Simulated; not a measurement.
## Glassy 73SiO2-11CaO-11MgO-5SnO2 (mol %) (122 atoms): cost and accuracy of settings

Aim: see how far forces, energy, pressure and gap of glassy 73SiO2-11CaO-11MgO-5SnO2 (mol %) (122 atoms) move when the settings change, and what each change costs. A setting counts as converged where the r.m.s. difference of forces stays under 1 % of the r.m.s. force.

Method: Kohn-Sham DFT, PBE, PAW (set soft_2), plane waves.

### 1. The starting structure

The cell holds 122 atoms: 32 Si, 5 Ca, 5 Mg, 2 Sn and 78 O. Cell: a = 11.792 Å, b = 11.792 Å, c = 11.792 Å, α = 90.0°, β = 90.0°, γ = 90.0°. 122 atoms (32 Si, 5 Ca, 5 Mg, 2 Sn, 78 O) placed at random at 2.56 g/cm³, melted at 4000 K for 10 ps at fixed volume with the Morse and Coulomb pair potential with partial charges (Pedone, Malavasi, Menziani, Cormack and Segre, J. Phys. Chem. B 110, 11780 (2006)). Quenched from 4000 K to 300 K at 50 K/ps and fixed volume, held 10 ps at zero pressure.

Before any run, some limits are plain. The quench rate of 50 K/ps far exceeds what a furnace or splat quench reaches, so expect more defects and frozen-in strain than in a real sample. The starting topology of bonds comes from the classical model, and needn't be the one that DFT or experiment would give. Only the Γ point is sampled in the main run, in a cell whose shortest periodic width is 12 Å.

### 2. Plane-wave single point

The first run fixes the reference, at a cutoff of 420 eV.

File input.yaml:

```yaml
crystal:
  lattice:
    - [11.79248, 0.0, 0.0]
    - [0.0, 11.79248, 0.0]
    - [0.0, 0.0, 11.79248]
  atoms:
    - { symbol: Si, position: [0.32698, 0.51329, 0.61361] }
    - { symbol: Si, position: [0.05152, 0.6833, 0.46069] }
    - { symbol: Si, position: [0.46228, 0.95222, 0.72062] }
    - { symbol: Si, position: [0.21243, 0.39085, 0.91757] }
    - { symbol: Si, position: [0.80392, 0.32236, 0.37988] }
    - { symbol: Si, position: [0.30663, 0.54032, 0.18957] }
    - { symbol: Si, position: [0.40314, 0.22299, 0.28088] }
    - { symbol: Si, position: [0.80629, 0.3177, 0.10524] }
    - { symbol: Si, position: [0.95394, 0.62767, 0.87986] }
    - { symbol: Si, position: [0.5162, 0.03085, 0.96836] }
    - { symbol: Si, position: [0.63357, 0.47861, 0.99012] }
    - { symbol: Si, position: [0.8749, 0.09023, 0.72859] }
    - { symbol: Si, position: [0.70529, 0.72051, 0.98351] }
    - { symbol: Si, position: [0.43879, 0.29541, 0.0287] }
    - { symbol: Si, position: [0.63965, 0.08673, 0.57973] }
    - { symbol: Si, position: [0.60424, 0.03889, 0.32977] }
    - { symbol: Si, position: [0.08888, 0.44061, 0.55464] }
    - { symbol: Si, position: [0.10967, 0.39156, 0.16771] }
    - { symbol: Si, position: [0.44485, 0.82797, 0.34278] }
    - { symbol: Si, position: [0.13492, 0.16627, 0.28218] }
    - { symbol: Si, position: [0.44308, 0.57672, 0.39637] }
    - { symbol: Si, position: [0.33245, 0.61534, 0.9432] }
    - { symbol: Si, position: [0.9488, 0.10804, 0.46919] }
    - { symbol: Si, position: [0.77118, 0.7417, 0.22661] }
    - { symbol: Si, position: [0.73528, 0.06071, 0.09467] }
    - { symbol: Si, position: [0.35182, 0.8463, 0.08123] }
    - { symbol: Si, position: [0.22548, 0.05252, 0.64649] }
    - { symbol: Si, position: [0.6693, 0.52629, 0.71903] }
    - { symbol: Si, position: [0.12856, 0.92279, 0.19214] }
    - { symbol: Si, position: [0.46255, 0.68123, 0.74452] }
    - { symbol: Si, position: [0.20897, 0.87364, 0.44885] }
    - { symbol: Si, position: [0.84833, 0.86151, 0.44516] }
    [... 84 atom lines left out ...]
    - { symbol: O, position: [0.21444, 0.17969, 0.60203] }
    - { symbol: O, position: [0.89282, 0.96644, 0.78189] }
    - { symbol: O, position: [0.40642, 0.40712, 0.61088] }
    - { symbol: O, position: [0.13961, 0.0394, 0.75205] }
    - { symbol: O, position: [0.64224, 0.01946, 0.0069] }
    - { symbol: O, position: [0.02595, 0.64018, 0.99561] }
kpoints:
  mp_grid: { grid: [1, 1, 1] }
hamiltonian:
  xc: pbe
scf:
  occupations: { method: fixed }
output:
  forces: true
  stress: true
  populations: intrinsic
  dos:
    method: { smearing: { sigma: 0.08 } }
    de: 0.1
    projected: { site_lists: { Ca: [Ca], Mg: [Mg], O: [O], Si: [Si], Sn: [Sn] } }
  eigenvalues: true
  write_density: true
  write_potential: true
  volumetric_format: npy
  elf: true
```

Launch:

```sh
> dft run input.yaml --threads 8 --pin off --max-ram 15872MiB --backend cpu --events-out ev --progress --plain --runs-dir out
```

Numbers of over 12 decimals in the logs are rounded to 6 here.

Output:

```text
Engine: dft, x86_64-unknown-linux-gnu
Pseudopotentials: kind: paw
Pseudopotential: Si, paw, valence charge 4, recommended cutoff 420 eV (normal), Si.paw
Pseudopotential: Ca, paw, valence charge 10, recommended cutoff 420 eV (normal), Ca.paw
Pseudopotential: Mg, paw, valence charge 10, recommended cutoff 420 eV (normal), Mg.paw
Pseudopotential: Sn, paw, valence charge 14, recommended cutoff 420 eV (normal), Sn.paw
Pseudopotential: O, paw, valence charge 6, recommended cutoff 420 eV (normal), O.paw
[... 5 lines on functional and potentials left out ...]
Crystal: 122 atoms, lattice volume = 1639.893 Å³
Basis set: ecut = 420 eV, 31967 PW (Γ), exchange–correlation on 160×160×160 points (8 copies of the dense FFT grid, shifted against one another)
Bands: 484, of which v1, the nominal top of the filled ones, is band 362 counted from 1 (361 counted from 0)
Symmetry: 1 space group operations
Space group: P1 (ITA 1), of the structure as read, at distance tolerance 1.2e-4 Å
k-points: 1
[... 11 lines on functional and potentials left out ...]
Initial density: superposition of atomic densities (neutral atoms: chi_scale 0, normalization atom), corrected by the library's trained network
Initial wavefunctions: pseudopotential atomic-orbital guess
Functional: x = pbe(κ = 0.804, μ = 0.219515), c = pbe(β = 0.066725)
SCF iter   1: F=—  HF=-95480.064405 eV  |F-HF|=—  |Δ(HF+E_count)|=         —  Δρ=2.13e-3  dr2=9.99e-2  ethr=1.77e-3  ⟨swp⟩=5.0  Hψ=1893  notcnv=0  defer=120
preconditioner: auto → Resta (q_TF=auto, 2.381 Å⁻¹)  ε∞=3.1  [insulator: Δε(μ)=2.977 eV  Ē_g=16.363 eV  n_scr=364 (ndim 8)  ℏωp=23.8 eV  f_vac=0.152  ε∞_Penn≈3.1]
SCF iter   2: F=—  HF=-95480.064772 eV  |F-HF|=—  |Δ(HF+E_count)|=   3.67e-4  Δρ=1.11e-3  dr2=2.30e-2  ethr=1.38e-5  ⟨swp⟩=4.0  Hψ=919  notcnv=0  defer=120
SCF iter   3: F=—  HF=-95480.067661 eV  |F-HF|=—  |Δ(HF+E_count)|=   2.89e-3  Δρ=4.82e-4  dr2=5.84e-3  ethr=3.18e-6  ⟨swp⟩=3.0  Hψ=607  notcnv=0  defer=120
SCF iter   4: F=—  HF=-95480.067688 eV  |F-HF|=—  |Δ(HF+E_count)|=   2.69e-5  Δρ=1.50e-4  dr2=4.42e-4  ethr=8.06e-7  ⟨swp⟩=3.0  Hψ=619  notcnv=0  defer=120
SCF iter   5: F=—  HF=-95480.067769 eV  |F-HF|=—  |Δ(HF+E_count)|=   8.12e-5  Δρ=9.08e-5  dr2=1.19e-4  ethr=6.10e-8  ⟨swp⟩=2.0  Hψ=732  notcnv=0  defer=120
SCF iter   6: F=—  HF=-95480.067783 eV  |F-HF|=—  |Δ(HF+E_count)|=   1.46e-5  Δρ=2.55e-5  dr2=1.08e-5  ethr=1.65e-8  ⟨swp⟩=2.0  Hψ=668  notcnv=0  defer=120
SCF iter   7: F=—  HF=-95480.067026 eV  |F-HF|=—  |Δ(HF+E_count)|=   7.58e-4  Δρ=1.20e-5  dr2=2.07e-6  ethr=1.49e-9  ⟨swp⟩=2.0  Hψ=846  notcnv=0  defer=120
SCF iter   8: F=—  HF=-95480.067027 eV  |F-HF|=—  |Δ(HF+E_count)|=   1.16e-6  Δρ=6.18e-6  dr2=5.47e-7  ethr=2.86e-10  ⟨swp⟩=2.0  Hψ=705  notcnv=0  defer=120
SCF iter   9: F=-95480.067027 eV  HF=-95480.067027 eV  |F-HF|=4.37e-11  |Δ(HF+E_count)|=   5.84e-8  Δρ=1.97e-6  dr2=6.07e-8  ethr=1.38e-11  ⟨swp⟩=22.0  Hψ=5448  notcnv=0
SCF 1 converged in 9 iterations: F = -95480.067027 eV  dr2 = 6.07e-8
  greatest PAW one-centre occupation: 1.000 electrons in one spin orbital (limit 2), on the Mg atom at site 38 (counted from 0), in its partial waves of l = 0
WARN: The input density's exchange-correlation potential varies sharply where the density is thin. Do not read a vacuum level from v_tot or v_xc, or from such a field of the output density. On a cell that repeats whose density bears no net charge and no dipole along the vacuum's axis use v_es (v_loc + v_h of the components); [...]
SCF converged after 9 iterations
Free energy (F): -95480.067027 eV
Harris-Foulkes:  -95480.067027 eV  (|F-HF|=4.37e-11)
Internal energy: -95480.067027 eV  (E = F + TS)
E sigma→0 (E₀):  -95480.067027 eV
Fermi energy:    4.128713 eV
--- Per-component energies (eV) ---
  E_band       = -5121.550320
  E_kinetic    = 17537.946480
  E_local      = -59137.176502  (includes V_loc(G=0)·N_el)
  E_nonlocal   = 5266.257368
  E_hartree    = 22773.912794
  E_xc         = -9183.808773
  E_vxc        = -10165.847080  (∫ρ·V_xc dr)
  E_paw        = -42871.546108  (= ΣΔE_a)
  E_vpaw       = -4170.749490  (= ΣTr[D̂ρ^β])
  E_aug_tail   = 0.199499  (compensation charges beyond the density's cutoff)
  E_ewald      = -29865.851786
  E_smearing   = -0.000000  (= −TS)
  E_closure    = 0.000000  (closes the sum)
  Σ components = -95480.067027   (vs F -95480.067027, Δ=0.00e0)
--- Forces (eV/Å), atoms counted from 1 ---
  atom   1  Si    -0.56728442     0.12009355    -3.53559583
  atom   2  Si    -0.22616855     1.88267761    -1.24497853
  atom   3  Si     0.58545405     0.59442655    -1.09537019
  atom   4  Si     1.05304151     0.84406857     1.51637005
  atom   5  Si     0.12828463     1.18748659     0.98573509
  atom   6  Si    -4.55814741     1.21014346    -4.11831431
  atom   7  Si     0.56723267     0.61216622     2.04594838
  atom   8  Si    -1.21403494    -1.32672713     1.04621507
  atom   9  Si    -1.10677114     2.20961430     1.65329655
  atom  10  Si    -2.18810818     1.83297051    -0.08279094
  atom  11  Si     2.18734606     0.44033315    -2.57806516
  atom  12  Si    -0.18362932    -0.90288326    -2.57726134
  atom  13  Si     0.24010229    -1.72192069     0.85992011
  atom  14  Si    -0.35084032    -1.03692919    -1.46707166
[...]
atom 121  O      1.26747655    -0.64706610    -0.42261674
  atom 122  O      1.00406099     0.38970587    -0.51104310
  max |Σ_I F_I| component: 1.66e-4 eV/Å
--- Stress (GPa, compression-positive) ---
        8.156917      -0.534455       0.465655
       -0.534455       4.573544       0.732319
        0.465655       0.732321       3.154158
  P = ⅓ Tr σ = 5.2949 GPa (52.949 kbar)
--- Band table (eV) ---
  k-point 0: bands = ["-70.0817", "-70.0118", "-69.9183", "-69.4865", [... 468 levels ...], "13.7845", "13.8127", "13.8502", "13.9003", "13.9417", "13.9627", "14.0244", "14.0504", "14.0916", "14.1164", "14.1481", "14.1647"]
--- intrinsic populations: 122 sites ---
  site symbol       q [e]
     0     Si      2.2758
     1     Si      2.3036
     2     Si      2.2213
[...]
121      O      6.9499
  spilling = -0.000000 (of n_electrons = 724.000000)
```

Run time: 14 s. Hardware: 8 threads of Intel Xeon Platinum 8488C (Sapphire Rapids), shared host; peak memory 2.6 GiB.

The program notes that the exchange-correlation potential is rough where the density is thin.

The run gave:

```yaml
free_energy: -95480.0670 eV
free_energy_per_atom: -782.6235 eV/atom
scf_cycles: 9
pressure: 5.295 GPa
r_m_s_force_component: 1.259 eV/Å
longest_force: 6.261 eV/Å
fermi_energy: 4.129 eV
spacing_of_highest_filled_and_lowest_empty_level: 3.017 eV
```

The r.m.s. force component of 1.3 eV/Å and the pressure of 5.3 GPa set the scale for the differences below.

### 3. Functional PBEsol

PBEsol restores the gradient expansion of exchange for slowly varying densities and usually gives shorter bonds in solids than PBE.

This step: Kohn-Sham DFT, PBEsol, PAW (set soft_2), plane waves.

input.yaml, the sections that differ from step 2:

```yaml
hamiltonian:
  xc: pbesol
output:
  forces: true
  stress: true
  populations: intrinsic
  dos:
    method: { smearing: { sigma: 0.15 } }
    de: 0.1
    projected: { site_lists: { Ca: [Ca], Mg: [Mg], O: [O], Si: [Si], Sn: [Sn] } }
  eigenvalues: true
# crystal, kpoints, scf: as in step 2
```

Output:

```text
[...]
Crystal: 122 atoms, lattice volume = 1639.893 Å³
Basis set: ecut = 420 eV, 31967 PW (Γ), exchange–correlation on 160×160×160 points (8 copies of the dense FFT grid, shifted against one another)
Bands: 484, of which v1, the nominal top of the filled ones, is band 362 counted from 1 (361 counted from 0)
Symmetry: 1 space group operations
[...]
k-points: 1
[...]
SCF iter   1: F=—  HF=-94187.523648 eV  |F-HF|=—  |Δ(HF+E_count)|=         —  Δρ=1.19e-2  dr2=1.83e0  ethr=1.77e-3  ⟨swp⟩=5.0  Hψ=1895  notcnv=0  defer=120
[...]
SCF iter   9: F=—  HF=-94187.013620 eV  |F-HF|=—  |Δ(HF+E_count)|=   1.36e-6  Δρ=4.99e-6  dr2=3.74e-7  ethr=1.71e-10  ⟨swp⟩=2.0  Hψ=705  notcnv=0  defer=120
SCF iter  10: F=-94187.013620 eV  HF=-94187.013620 eV  |F-HF|=4.45e-8  |Δ(HF+E_count)|=   1.97e-7  Δρ=1.33e-6  dr2=3.77e-8  ethr=1.38e-11  ⟨swp⟩=19.0  Hψ=3887  notcnv=0
SCF 1 converged in 10 iterations: F = -94187.013620 eV  dr2 = 3.77e-8
[...]
SCF converged after 10 iterations
Free energy (F): -94187.013620 eV
[...]
Internal energy: -94187.013620 eV  (E = F + TS)
E sigma→0 (E₀):  -94187.013620 eV
Fermi energy:    4.011251 eV
[...]
Σ components = -94187.013620   (vs F -94187.013620, Δ=0.00e0)
--- Forces (eV/Å), atoms counted from 1 ---
  atom   1  Si    -0.52931092     0.11385692    -3.58324047
  atom   2  Si    -0.22753437     1.93012943    -1.22664590
  atom   3  Si     0.60954154     0.58717958    -1.08780383
  atom   4  Si     1.05575477     0.87078139     1.57079816
[...]
atom 122  O      0.91952667     0.41104234    -0.36865737
  max |Σ_I F_I| component: 2.08e-4 eV/Å
--- Stress (GPa, compression-positive) ---
        5.226376      -0.579512       0.442939
       -0.579512       1.551094       0.732922
        0.442939       0.732924       0.237000
  P = ⅓ Tr σ = 2.3382 GPa (23.382 kbar)
--- Band table (eV) ---
[...]
--- intrinsic populations: 122 sites ---
  site symbol       q [e]
     0     Si      2.3024
     1     Si      2.3297
     2     Si      2.2470
[...]
121      O      6.9357
  spilling = 0.000000 (of n_electrons = 724.000000)
```

Wall time 11 s (8 threads); peak memory 2.6 GiB; 81 s of CPU time.

Forces differ from the reference by 57 meV/Å r.m.s., 4.5 % of their size; the pressure by -3.0 GPa and the gap by +0.0068 eV.

### 4. K-mesh 2×2×2

Large cells are often run on few k-points; this run checks whether the reference had enough.

This step: Kohn-Sham DFT, PBE, PAW (set soft_2), plane waves.

input.yaml, as its differences from that of step 3:

```diff
@@ -8,5 +8,5 @@
 kpoints:
-  mp_grid: { grid: [1, 1, 1] }
+  mp_grid: { grid: [2, 2, 2] }
 hamiltonian:
-  xc: pbesol
+  xc: pbe
 scf:
```

Output:

```text
[...]
Crystal: 122 atoms, lattice volume = 1639.893 Å³
Basis set: ecut = 420 eV, 31967 PW (Γ), exchange–correlation on 160×160×160 points (8 copies of the dense FFT grid, shifted against one another)
Bands: 484, of which v1, the nominal top of the filled ones, is band 362 counted from 1 (361 counted from 0)
Symmetry: 1 space group operations
[...]
k-points: 8
[...]
SCF iter   1: F=—  HF=-95480.128597 eV  |F-HF|=—  |Δ(HF+E_count)|=         —  Δρ=2.13e-3  dr2=1.01e-1  ethr=1.77e-3  ⟨swp⟩=5.1  Hψ=15172  notcnv=0  defer=958
[...]
SCF iter   8: F=—  HF=-95480.130623 eV  |F-HF|=—  |Δ(HF+E_count)|=   1.13e-6  Δρ=6.18e-6  dr2=5.43e-7  ethr=2.81e-10  ⟨swp⟩=2.0  Hψ=5643  notcnv=0  defer=953
SCF iter   9: F=-95480.130623 eV  HF=-95480.130623 eV  |F-HF|=1.86e-9  |Δ(HF+E_count)|=   5.90e-8  Δρ=1.90e-6  dr2=5.66e-8  ethr=1.38e-11  ⟨swp⟩=18.6  Hψ=32366  notcnv=0
SCF 1 converged in 9 iterations: F = -95480.130623 eV  dr2 = 5.66e-8
[...]
SCF converged after 9 iterations
Free energy (F): -95480.130623 eV
[...]
Internal energy: -95480.130623 eV  (E = F + TS)
E sigma→0 (E₀):  -95480.130623 eV
Fermi energy:    4.127732 eV
[...]
Σ components = -95480.130623   (vs F -95480.130623, Δ=0.00e0)
--- Forces (eV/Å), atoms counted from 1 ---
  atom   1  Si    -0.56883057     0.12285740    -3.53338295
  atom   2  Si    -0.22487157     1.88028418    -1.24525176
  atom   3  Si     0.58284574     0.59289222    -1.09334151
  atom   4  Si     1.05129850     0.84459300     1.51359994
[...]
atom 122  O      1.00246275     0.38870101    -0.51446217
  max |Σ_I F_I| component: 1.66e-4 eV/Å
--- Stress (GPa, compression-positive) ---
        8.164866      -0.534032       0.464847
       -0.534032       4.583369       0.731104
        0.464847       0.731107       3.166333
  P = ⅓ Tr σ = 5.3049 GPa (53.049 kbar)
--- Band table (eV; the first three rows and the last of 8) ---
[...]
--- intrinsic populations: 122 sites ---
  site symbol       q [e]
     0     Si      2.2760
     1     Si      2.3037
     2     Si      2.2211
[...]
121      O      6.9499
  spilling = 0.000000 (of n_electrons = 724.000000)
```

The job ended after 2.1 min (8 threads; peak memory 12 GiB; 13 min of CPU time).

The program notes that it cut back its work space to fit the memory limit.

Forces differ from the reference by 1.6 meV/Å r.m.s., 0.13 % of their size, well within a tolerance of 1 %; the energy by -0.52 meV/atom. It took 2.1 min and 9 cycles; the reference's time can't be set against it, since the two runs asked for unlike analyses.

### 5. Support functions low

The cell is solved in localised support functions.

This step: Kohn-Sham DFT, PBE, PAW (set soft_2), localised support functions (low).

input.yaml, the sections that differ from step 4:

```yaml
kpoints:
  mp_grid: { grid: [1, 1, 1] }
scf:
  occupations: { method: fixed }
  eigensolver: { kind: { support_functions: { accuracy: low } } }
  max_iter: 150
output:
  forces: true
  stress: true
  populations: true
  dos:
    method: { smearing: { sigma: 0.15 } }
    de: 0.1
    projected: { site_lists: { Ca: [Ca], Mg: [Mg], O: [O], Si: [Si], Sn: [Sn] } }
  eigenvalues: true
# crystal, hamiltonian: as in step 4
```

Output:

```text
Warning: scf.eigensolver.kind.support_functions: disabling space-group detection — the functions' gradient is summed over unrotated k-points, so no spatial operation reduces the k-mesh or symmetrises the density; time reversal is kept, so that k and −k are solved as one point where they differ and the mesh holds both, and exact exchange and, on two spinor components, a DFT+U term hold to it where the run has them: [...]
settings of this run that can trade accuracy for cost: scf.eigensolver.kind.support_functions; scf.eigensolver.kind.support_functions.accuracy: low [...]
[...]
Crystal: 122 atoms, lattice volume = 1639.893 Å³
Basis set: ecut = 420 eV, 31967 PW (Γ), exchange–correlation on 180×180×180 points (8 copies of the dense FFT grid, shifted against one another)
Bands: 435, of which v1, the nominal top of the filled ones, is band 362 counted from 1 (361 counted from 0)
Symmetry: 1 space group operations
k-points: 1
[...]
SCF iter   1: F=—  HF=-95456.639799 eV  |F-HF|=—  |Δ(HF+E_count)|=         —  Δρ=1.11e-1  dr2=2.01e2  ethr=1.00e-1
[...]
SCF iter  12: F=—  HF=-95480.633097 eV  |F-HF|=—  |Δ(HF+E_count)|=   4.18e-3  Δρ=4.04e-5  dr2=3.77e-5  ethr=1.86e-8  κ⁻¹=2.4e-5(r=7)
SCF iter  13: F=-95480.636202 eV  HF=-95480.636207 eV  |F-HF|=4.71e-6  |Δ(HF+E_count)|=   3.11e-3  Δρ=2.52e-5  dr2=1.22e-5  ethr=5.21e-9
SCF 1 converged in 13 iterations: F = -95480.682288 eV  dr2 = 1.22e-5
[...]
output.dos: on the support functions the solved levels are converged up to 7.148 eV from the Fermi level, so that the curves end at 6.338 eV, below the run's highest bands: a larger scf.n_extra_bands or scf.max_iter (beside forces or a stress its default or more) can extend them
SCF converged after 13 iterations
Stability not checked: this state was not tested for a lower state beside it, because the mixer in use, unlike msr1, does not test its closes by its own steps (another_mixer; see scf.mixing.algorithm and scf.lower_state_search)
Free energy (F): -95480.682288 eV
[...]
Internal energy: -95480.682288 eV  (E = F + TS)
E sigma→0 (E₀):  -95480.682288 eV
Fermi energy:    4.129129 eV
[...]
Σ components = -95480.682288   (vs F -95480.682288, Δ=0.00e0)
--- Forces (eV/Å), atoms counted from 1 ---
  atom   1  Si    -0.56715989     0.11927360    -3.53693861
  atom   2  Si    -0.22642432     1.88282912    -1.24520389
  atom   3  Si     0.58496414     0.59524420    -1.09498021
  atom   4  Si     1.05427805     0.84312535     1.51721941
[...]
atom 122  O      1.00418192     0.39047858    -0.50766399
  max |Σ_I F_I| component: 2.01e-3 eV/Å
--- Stress (GPa, compression-positive) ---
        8.167933      -0.535146       0.466375
       -0.535149       4.582531       0.733415
        0.466375       0.733419       3.162429
  P = ⅓ Tr σ = 5.3043 GPa (53.043 kbar)
--- Band table (eV) ---
[...]
--- Löwdin populations: 122 sites ---
  site symbol       q [e]
     0     Si      2.2589
     1     Si      2.2866
     2     Si      2.2027
[...]
121      O      6.8523
  spilling = 0.012615 (of n_electrons = 724.000000)
[...]
```

The job ended after 77 s (8 threads; peak memory 4.6 GiB; 9.9 min of CPU time).

The program notes that the band table was not solved further than the SCF left it and it switched symmetry off.

Keys that differ from the reference: support_functions.accuracy = "low" and scf.max_iter = 150.

Forces differ from the reference by 1.0 meV/Å r.m.s., 0.082 % of their size, well within a tolerance of 1 %; the energy by -5.0 meV/atom. It took 77 s and 13 cycles; the reference's time can't be set against it, since the two runs asked for unlike analyses.

(Continued in part 2 of 3.)

[Logs are printed without paths, hosts, clocks, repeated set-up lines and the standing remarks that a program may print on its own settings, such as how far it seeks lower states.]

[Hosts, paths, dates, database ids (printed as entryN), source tags and the programs' standing remarks are cut or masked in the printed files.]
